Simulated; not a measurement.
# The valence band of SnS as photoemission sees it

What would valence photoemission of SnS look like, and what sets its shape?

Calculated with an electronic-structure code; DFT, PBEsol, plane-wave PAW, default files, scalar-relativistic, in the first sound run; inputs show where later runs differ.

**What experiment says.**

For SnS, orthorhombic (GeS-type, Pnma) (exfoliated Bridgman single crystal, 300 K), “Linear dichroism of the optical properties of SnS and SnSe van der Waals crystals” (2024, arxiv:2409.17412) gives, by optical absorption: band gap (fundamental indirect gap at room temperature) 1.09 eV [room-temperature indirect absorption onset from Tauc extrapolation; 1.16 eV at 20 K].

**1. Set-up**

Symmetry: Pnma, No. 62, orthorhombic system. Conventional cell: a = 11.200 Å, b = 3.987 Å, c = 4.334 Å, α = 90.00°, β = 90.00°, γ = 90.00°. Nearest to Sn lie 3 S at 2.63 to 2.67 Å. Nearest to S lie 3 Sn at 2.63 to 2.67 Å. Farther neighbours and most contacts between anions are not listed.

Coordinates:

```cif
data_structure
_symmetry_space_group_name_H-M 'P 1'
_symmetry_Int_Tables_number 1
_cell_length_a 11.2000
_cell_length_b 3.9870
_cell_length_c 4.3340
_cell_angle_alpha 90.000
_cell_angle_beta 90.000
_cell_angle_gamma 90.000
_cell_volume 193.53
loop_
_atom_site_label
_atom_site_type_symbol
_atom_site_fract_x
_atom_site_fract_y
_atom_site_fract_z
_atom_site_occupancy
Sn1 Sn 0.88060 0.75000 0.88020 1
Sn2 Sn 0.61940 0.25000 0.38020 1
Sn3 Sn 0.38060 0.75000 0.61980 1
Sn4 Sn 0.11940 0.25000 0.11980 1
S5 S 0.14920 0.75000 0.52070 1
S6 S 0.35080 0.25000 0.02070 1
S7 S 0.64920 0.75000 0.97930 1
S8 S 0.85080 0.25000 0.47930 1
```

**2. Self-consistent run, DOS and bands**

The base run gives the projected DOS, from which the spectra are built. The DOS is taken on a denser mesh than the density.

Input file input.yaml:

```yaml
crystal:
  lattice:
    - [11.2, 0.0, 0.0]
    - [0.0, 3.987, 0.0]
    - [0.0, 0.0, 4.334]
  atoms:
    - { symbol: Sn, position: [0.8806, 0.75, 0.8802] }
    - { symbol: Sn, position: [0.6194, 0.25, 0.3802] }
    - { symbol: Sn, position: [0.3806, 0.75, 0.6198] }
    - { symbol: Sn, position: [0.1194, 0.25, 0.1198] }
    - { symbol: S, position: [0.1492, 0.75, 0.5207] }
    - { symbol: S, position: [0.3508, 0.25, 0.0207] }
    - { symbol: S, position: [0.6492, 0.75, 0.9793] }
    - { symbol: S, position: [0.8508, 0.25, 0.4793] }
kpoints:
  mp_grid: { grid: [2, 6, 6] }
  band_path:
    path:
      - [0.0, 0.0, 0.0]
      - [0.5, 0.0, 0.0]
      - [0.5, 0.5, 0.0]
      - [0.0, 0.5, 0.0]
      - [0.0, 0.0, 0.0]
      - [0.0, 0.0, 0.5]
      - [0.5, 0.0, 0.5]
      - [0.5, 0.5, 0.5]
      - [0.0, 0.5, 0.5]
      - [0.0, 0.0, 0.5]
    npoints: 10
scf:
  occupations: { method: fermi_dirac, width: 0.02 }
  n_extra_bands: 20
hamiltonian:
  xc: pbesol
  pseudopotentials: { kind: paw }
output:
  forces: true
  stress: true
  dos:
    projected: true
    de: 0.05
    e_range: [-30, 12]
    nscf_kmesh: { grid: [4, 10, 10] }
  fatbands: true
```

Started as:

```console
$ dft run input.yaml --threads 2 --pin off --max-ram 4096MiB --backend cpu --events-out ev --progress --plain --runs-dir out
```

Numbers of over 12 decimals in the logs are rounded to 6 here.

The program printed:

```text
scf.n_extra_bands = 20 over 40 filled bands (N_el = 80.0): the run solves 60 bands
Engine: dft, aarch64-unknown-linux-gnu
Pseudopotentials: kind: paw
Pseudopotential: Sn, paw, valence charge 14, recommended cutoff 420 eV (normal), Sn.paw
Pseudopotential: S, paw, valence charge 6, recommended cutoff 420 eV (normal), S.paw
Functional definition: PBEsol
  exchange = pbesol_x
  correlation = pbesol_c
Crystal: 8 atoms, lattice volume = 193.532 Å³
Basis set: ecut = 420 eV, 3783 PW (Γ), exchange–correlation on 150×54×60 points (8 copies of the dense FFT grid, shifted against one another)
Bands: 60, of which v1, the nominal top of the filled ones, is band 40 counted from 1 (39 counted from 0)
Symmetry: 8 space group operations
Space group: Pnma (ITA 62), of the structure as read, at distance tolerance 5.8e-5 Å
k-points: 32 of 72
Non-local potential: Sn, projectors of the file, l = 0: 2, l = 1: 2, l = 2: 2, l = 3: 2
Non-local potential: S, projectors of the file, l = 0: 2, l = 1: 2, l = 2: 2
PAW form: soft (Blöchl's): semilocal exchange-correlation on the pseudo side does not see the compensation charge
PAW frozen core: Sn, regenerated for the run's functional, and the local potential with it (the file was generated under x = pbe(κ = 0.804, μ = 0.219515), c = pbe(β = 0.066725))
PAW frozen core: S, regenerated for the run's functional, and the local potential with it (the file was generated under x = pbe(κ = 0.804, μ = 0.219515), c = pbe(β = 0.066725))
PAW one-centre angular grid: Sn, 590 points (default); XC on 64 Gauss nodes
PAW one-centre angular grid: S, 110 points (default); XC on 64 Gauss nodes
Initial density: superposition of atomic densities (neutral atoms: chi_scale 0, normalization atom), corrected by the library's trained network
Initial wavefunctions: pseudopotential atomic-orbital guess
Functional: x = pbesol(κ = 0.804, μ = 0.123457), c = pbesol(β = 0.046)
SCF iter   1: F=—  HF=-27342.566339 eV  |F-HF|=—  |Δ(HF+E_count)|=         —  Δρ=5.48e-3  dr2=1.11e-1  ethr=1.77e-3  ⟨swp⟩=6.4  Hψ=8424  notcnv=0  defer=211
preconditioner: auto → Resta (q_TF=auto, 2.355 Å⁻¹)  ε∞=2.6  [insulator: Δε(μ)=0.759 eV  Ē_g=18.595 eV  σ=0.020 eV  W_gap=1.00  n_scr=48 (ndim 8)  ℏωp=23.9 eV  f_vac=0.000  D(μ)=0.00/eV (n_scr^D=0)  ε∞_Penn≈2.6]
SCF iter   2: F=—  HF=-27342.539935 eV  |F-HF|=—  |Δ(HF+E_count)|=   2.64e-2  Δρ=2.72e-3  dr2=2.65e-2  ethr=1.38e-4  ⟨swp⟩=2.0  Hψ=2403  notcnv=0  defer=445
SCF iter   3: F=—  HF=-27342.533115 eV  |F-HF|=—  |Δ(HF+E_count)|=   6.82e-3  Δρ=4.97e-4  dr2=7.69e-4  ethr=3.32e-5  ⟨swp⟩=2.0  Hψ=2169  notcnv=0  defer=445
SCF iter   4: F=—  HF=-27342.532962 eV  |F-HF|=—  |Δ(HF+E_count)|=   1.52e-4  Δρ=1.36e-4  dr2=3.44e-5  ethr=9.61e-7  ⟨swp⟩=2.0  Hψ=2755  notcnv=0  defer=445
SCF iter   5: F=—  HF=-27342.532889 eV  |F-HF|=—  |Δ(HF+E_count)|=   7.36e-5  Δρ=2.87e-5  dr2=1.19e-6  ethr=4.30e-8  ⟨swp⟩=2.0  Hψ=2755  notcnv=0  defer=445
SCF iter   6: F=—  HF=-27342.532889 eV  |F-HF|=—  |Δ(HF+E_count)|=   1.26e-7  Δρ=1.02e-5  dr2=3.30e-7  ethr=1.25e-10  ⟨swp⟩=14.1  Hψ=11693  notcnv=0
SCF iter   7: F=-27342.532889 eV  HF=-27342.532889 eV  |F-HF|=3.72e-9  |Δ(HF+E_count)|=   1.06e-7  Δρ=2.42e-6  dr2=1.09e-8  ethr=1.25e-10  ⟨swp⟩=5.2  Hψ=5912  notcnv=0
SCF 1 converged in 7 iterations: F = -27342.532889 eV  dr2 = 1.09e-8
  greatest PAW one-centre occupation: 0.992 electrons in one spin orbital (limit 2), on the Sn atom at site 2 (counted from 0), in its partial waves of l = 2
NSCF: frozen V_eff on 91 k-points
NSCF: frozen V_eff on 108 k-points
SCF converged after 7 iterations
Free energy (F): -27342.532889 eV
Harris-Foulkes:  -27342.532889 eV  (|F-HF|=3.72e-9)
Internal energy: -27342.532889 eV  (E = F + TS)
E sigma→0 (E₀):  -27342.532889 eV
Fermi energy:    8.485963 eV
--- Per-component energies (eV) ---
  E_band       = -411.416549
  E_kinetic    = 1168.247301
  E_local      = -4305.318285  (includes V_loc(G=0)·N_el)
  E_nonlocal   = -8.344565
  E_hartree    = 2447.093372
  E_xc         = -1903.174565
  E_vxc        = -738.150296  (∫ρ·V_xc dr)
  E_paw        = -18586.952656  (= ΣΔE_a)
  E_vpaw       = -1422.040909  (= ΣTr[D̂ρ^β])
  E_aug_tail   = 0.000005  (compensation charges beyond the density's cutoff)
  E_ewald      = -6155.470652
  E_core_change = 1.387156  (= ΣΔE_core)
  E_smearing   = -0.000000  (= −TS)
  E_closure    = -0.000000  (closes the sum)
  Σ components = -27342.532889   (vs F -27342.532889, Δ=0.00e0)
--- Forces (eV/Å), atoms counted from 1 ---
  atom   1  Sn     0.02769384     0.00000000     0.01558485
  atom   2  Sn    -0.02769384     0.00000000     0.01558485
  atom   3  Sn     0.02769384     0.00000000    -0.01558485
  atom   4  Sn    -0.02769384     0.00000000    -0.01558485
  atom   5  S     -0.04667502     0.00000000     0.01339056
  atom   6  S      0.04667502     0.00000000     0.01339056
  atom   7  S     -0.04667502     0.00000000    -0.01339056
  atom   8  S      0.04667502     0.00000000    -0.01339056
  max |Σ_I F_I| component: 6.94e-18 eV/Å
--- Stress (GPa, compression-positive) ---
       -0.554021       0.000000       0.000000
        0.000000      -0.806810       0.000000
        0.000000       0.000000      -0.934220
  P = ⅓ Tr σ = -0.7650 GPa (-7.650 kbar)
--- Band table (eV; the first three rows and the last of 32) ---
  k-point 0: bands = [... 36 lower, 6.2597, 6.9547, 7.3645, 7.6236, 9.0227, 10.9860, 11.0290, 11.1340, ... 16 higher]
  k-point 1: bands = [... 36 lower, 6.4027, 7.0377, 7.4745, 7.6237, 9.1959, 10.1868, 11.0967, 11.1712, ... 16 higher]
  k-point 2: bands = [... 36 lower, 6.7216, 7.5787, 7.6280, 8.0357, 9.2608, 9.8951, 9.9470, 10.3456, ... 16 higher]
  k-point 31: bands = [... 36 lower, 6.4966, 6.4966, 6.4966, 6.4966, 10.7340, 10.7340, 10.7340, 10.7340, ... 16 higher]
```

The job ended after 70 s (2 threads of Arm Neoverse V2, shared host; peak memory 0.81 GiB).

Numbers from this step:

| Item | Value |
| --- | --- |
| free energy | -27342.5329 eV |
| Fermi energy | 8.486 eV |
| symmetry operations | 8 |
| pressure | -0.7650 GPa |
| gap on the k-mesh | 0.7888 eV |
| zero of energy | valence-band maximum |
| share of occupied states in no projected shell | 0.0036 of the occupied states in the window |
| gap on the path | 0.7416 eV |
| least direct gap on the path | 0.8569 eV |
| valence top on path | 0.0715 eV |

The electronic bands at the labelled points (eV, zero at the valence-band maximum; v1 is the highest filled band, c1 the lowest empty one):

```
  point     v4     v3     v2     v1    c1    c2    c3    c4
      Γ  -1.83  -1.14  -0.73  -0.47  0.93  2.90  2.94  3.04
halfway  -1.89  -1.68  -0.66  -0.48  1.64  2.71  2.78  3.16
      X  -2.05  -2.05  -0.55  -0.55  2.64  2.64  2.71  2.71
halfway  -1.60  -1.60  -0.47  -0.47  1.81  1.81  2.76  2.76
      S  -1.04  -1.04  -1.04  -1.04  1.65  1.65  1.65  1.65
halfway  -1.04  -1.04  -0.93  -0.93  1.39  1.39  1.75  1.75
      Y  -0.97  -0.97  -0.87  -0.87  1.26  1.26  1.69  1.69
halfway  -1.67  -0.76  -0.73  -0.18  1.17  1.42  2.55  2.67
      Γ  -1.83  -1.14  -0.73  -0.47  0.93  2.90  2.94  3.04
halfway  -1.29  -1.09  -0.51  -0.21  1.40  1.49  2.48  2.62
      Z  -0.93  -0.93  -0.05  -0.05  1.50  1.50  2.00  2.00
halfway  -0.80  -0.80  -0.02  -0.02  1.45  1.45  2.00  2.00
      U  -0.71  -0.71   0.00   0.00  1.46  1.46  1.94  1.94
halfway  -1.67  -1.67  -1.21  -1.21  2.52  2.52  3.19  3.19
      R  -1.59  -1.59  -1.59  -1.59  2.64  2.64  2.64  2.64
halfway  -2.05  -2.05  -1.40  -1.40  2.68  2.68  2.88  2.88
      T  -2.35  -2.35  -1.41  -1.41  2.82  2.82  3.02  3.02
halfway  -1.51  -1.51  -0.86  -0.86  1.65  1.65  3.18  3.18
      Z  -0.93  -0.93  -0.05  -0.05  1.50  1.50  2.00  2.00
```

Of the projections kept (Sn s, Sn p, S s, S p, not projected), the largest for each band there; the rest of the weight can lie on other orbitals:

```
point        v4        v3        v2        v1                  c1                  c2                  c3         c4
    Γ  S p 0.87  S p 0.59  S p 0.75  S p 0.68           Sn p 0.73  not projected 0.48  not projected 0.42  Sn p 0.64
    X  S p 0.84  S p 0.84  S p 0.73  S p 0.73  not projected 0.40  not projected 0.40           Sn p 0.62  Sn p 0.62
    S  S p 0.40  S p 0.40  S p 0.40  S p 0.40           Sn p 0.48           Sn p 0.48           Sn p 0.48  Sn p 0.48
    Y  S p 0.39  S p 0.39  S p 0.47  S p 0.47           Sn p 0.60           Sn p 0.60           Sn p 0.34  Sn p 0.34
    Γ  S p 0.87  S p 0.59  S p 0.75  S p 0.68           Sn p 0.73  not projected 0.48  not projected 0.42  Sn p 0.64
    Z  S p 0.44  S p 0.44  S p 0.42  S p 0.42           Sn p 0.66           Sn p 0.66           Sn p 0.47  Sn p 0.47
```

The DOS has structure finer than the step of the table below, so its rows give means over 2 eV, whole bins alone (the curve runs from -22.6 to 7.79 eV). Peaks (eV: height): total -21.1: 282; S 3p -2.6: 5.20, -2.1: 7.06, -1.2: 3.47, -0.5: 3.87; Sn 5p -3.5: 1.72, 2.0: 3.80, 3.2: 5.17, 4.5: 3.80; Sn 5s -13.4: 0.438, -7.0: 2.69, -6.6: 3.02, -0.5: 1.73; S 3s -12.2: 11.2.

Table of DOS by E, zero at the valence-band maximum; means over each step; values in states/eV/cell:

```
E (eV)  total     S 3p   Sn 5p   Sn 5s    S 3s    Sn 4d
   -20   2.53  0.00164  9.0e-4  1.1e-4  2.9e-4     2.53
   -18      0        0       0       0       0        0
   -16      0        0       0       0       0        0
   -14  0.832   0.0128   0.139   0.133   0.545  0.00109
   -12   3.17   0.0232   0.464   0.142    2.51   0.0185
   -10      0        0       0       0       0        0
    -8   1.78    0.537   0.102    1.06  0.0734  0.00159
    -6   2.22    0.712   0.158    1.13   0.209  0.00217
    -4   4.41     2.77    1.35   0.175  0.0782  0.00838
    -2   5.71     4.01    1.09   0.462  0.0701   0.0118
     0   1.89     1.06   0.310   0.464  0.0231  0.00181
     2   4.06    0.732    2.54   0.225   0.271  0.00257
     4   5.76     1.21    3.47   0.124   0.111  0.00232
     6   3.88    0.580    1.47  0.0368  0.0446   7.0e-4
```

Simulated valence spectra by photon energy, shown to 13 eV, since a deeper line would dwarf them at some energies; the 100 % can be that line's tail at the edge; this run's widths, added to any smearing of the DOS itself: Gaussian 0.6 eV, Lorentzian 0.1 eV plus 0.08 an eV of depth. The intensity by binding energy, zero at the valence-band maximum; values in % of the maximum within 13 eV:

```
binding energy (eV)  21.2 eV  150 eV  1486.7 eV  5950 eV
               -1.0     1.79    2.21       4.11     2.89
               -0.5     3.20    3.74       5.44     4.46
                0.0     14.2    15.8       15.6     18.0
                0.5     51.6    55.6       47.4     58.4
                1.0     67.3    69.4       57.1     66.3
                1.5     67.1    68.0       50.5     51.6
                2.0     92.7    93.5       57.0     45.2
                2.5     97.7    96.6       58.9     44.6
                3.0     88.7    85.4       55.8     44.3
                3.5     79.5    74.8       52.5     43.7
                4.0     64.2    59.5       45.7     40.5
                4.5     46.0    43.2       37.4     35.7
                5.0     24.4    25.7       27.8     30.2
                5.5     14.1    19.5       27.1     34.5
                6.0     15.5    24.7       36.2     51.3
                6.5     21.6    34.9       51.3     78.3
                7.0     22.7    37.1       56.2     88.7
                7.5     18.1    30.2       48.0     74.9
                8.0     10.0    17.4       30.7     43.4
                8.5     4.29    8.57       18.7     21.0
                9.0     2.21    5.78       15.5     13.9
                9.5     1.42    5.28       15.6     12.4
               10.0     1.03    5.84       17.4     13.4
               10.5    0.793    7.58       21.2     16.6
               11.0    0.637    11.8       29.1     24.4
               11.5        -    22.6       47.9     44.0
               12.0        -    43.0       82.6     81.1
               12.5        -    52.2       99.6     99.6
```

Maxima picked by a test of local sharpness, so broad peaks and shoulders can be missing; peaks within 0.45 eV of a curve's cut are left out. Valence peaks, by row:

```
photon energy (eV)  binding energy (eV)  height (% of the maximum within 13 eV)  main shell  its share (%)
              21.2                 6.79                                    23.2        S 3p           87.8
              21.2                 2.29                                     100        S 3p           87.5
              21.2                 1.09                                   67.55        S 3p          82.41
               150                21.09                                   136.9       Sn 4d          99.28
               150                12.44                                   52.61        S 3s          90.95
               150                 6.84                                   37.71        S 3p          57.84
               150                 2.24                                     100        S 3p          93.76
               150               0.9896                                   69.45        S 3p          85.74
              1487                21.09                                    1439       Sn 4d          99.92
              1487                12.44                                     100        S 3s          72.73
              1487                 6.89                                   56.47       Sn 5s          58.01
              1487                 2.29                                   59.82        S 3p          58.12
              1487               0.9396                                   57.37        S 3p          38.44
              5950                21.09                                   607.1       Sn 4d           99.8
              5950                12.44                                     100        S 3s          76.93
              5950                 6.94                                   88.96       Sn 5s          82.36
              5950               0.8396                                   67.96       Sn 5s          62.07
```

Shapes are the site's partial DOS without matrix elements, which overweights lines from ligand s bands. Intensity against emission energy less the core level's binding energy, zero at the valence-band maximum; read off at these points; values in % of the unpolarised maximum:

```
emission energy less the core level's binding energy (eV)  S K-beta  S K-beta, E along x  S K-beta, E along y  S K-beta, E along z  S L2,3
                                                    -22.0     0.420                0.427                0.426                0.408   0.710
                                                    -21.0     0.569                0.582                0.579                0.548    1.03
                                                    -20.0     0.439                0.447                0.445                0.425   0.923
                                                    -19.0     0.366                0.370                0.370                0.359    1.05
                                                    -18.0     0.371                0.373                0.374                0.367    1.40
                                                    -17.0     0.414                0.416                0.416                0.410    2.09
                                                    -16.0     0.490                0.493                0.491                0.487    3.51
                                                    -15.0     0.622                0.630                0.618                0.618    7.26
                                                    -14.0     0.905                0.929                0.883                0.902    22.8
                                                    -13.0      1.36                 1.38                 1.32                 1.37    72.3
                                                    -12.0      1.46                 1.48                 1.42                 1.47    80.1
                                                    -11.0      1.61                 1.62                 1.62                 1.60    17.7
                                                    -10.0      2.34                 2.34                 2.38                 2.31    6.44
                                                     -9.0      4.44                 4.43                 4.47                 4.43    3.63
                                                     -8.0      12.8                 12.9                 13.0                 12.6    4.24
                                                     -7.0      24.2                 23.7                 27.8                 21.1    8.39
                                                     -6.0      20.6                 20.8                 21.1                 20.0    8.24
                                                     -5.0      29.4                 29.5                 28.3                 30.2    4.49
                                                     -4.0      62.6                 61.1                 62.3                 64.4    3.50
                                                     -3.0      89.8                 84.5                 95.3                 89.6    3.62
                                                     -2.4      99.7                 98.5                  102                 99.0    3.29
                                                     -2.3      99.9                 99.4                  102                 98.8    3.12
                                                     -2.2      99.2                 99.3                  101                 97.6    2.93
                                                     -2.0      94.4                 95.6                 95.6                 92.0    2.52
                                                     -1.0      67.0                 74.0                 54.6                 72.5    3.49
                                                      0.0      23.7                 25.6                 18.8                 26.8   0.704
                                                      1.0      6.02                 6.35                 5.32                 6.41   0.296
```

(Part 1 of 3 ends here.)

[Logs are printed without paths, hosts, clocks, repeated set-up lines and the standing remarks that a program may print on its own settings, such as how far it seeks lower states.]

[Hosts, paths, dates, database ids (printed as entryN), source tags and the programs' standing remarks are cut or masked in the printed files.]

[Maps of the electrostatic potential energy from the program leave out the sawtooth potential of an applied field or a dipole correction, so their vacuum need not be flat; work functions include it.]

[Peak lists hold at most the 14 tallest peaks of each spectrum; further lines can be left out.]
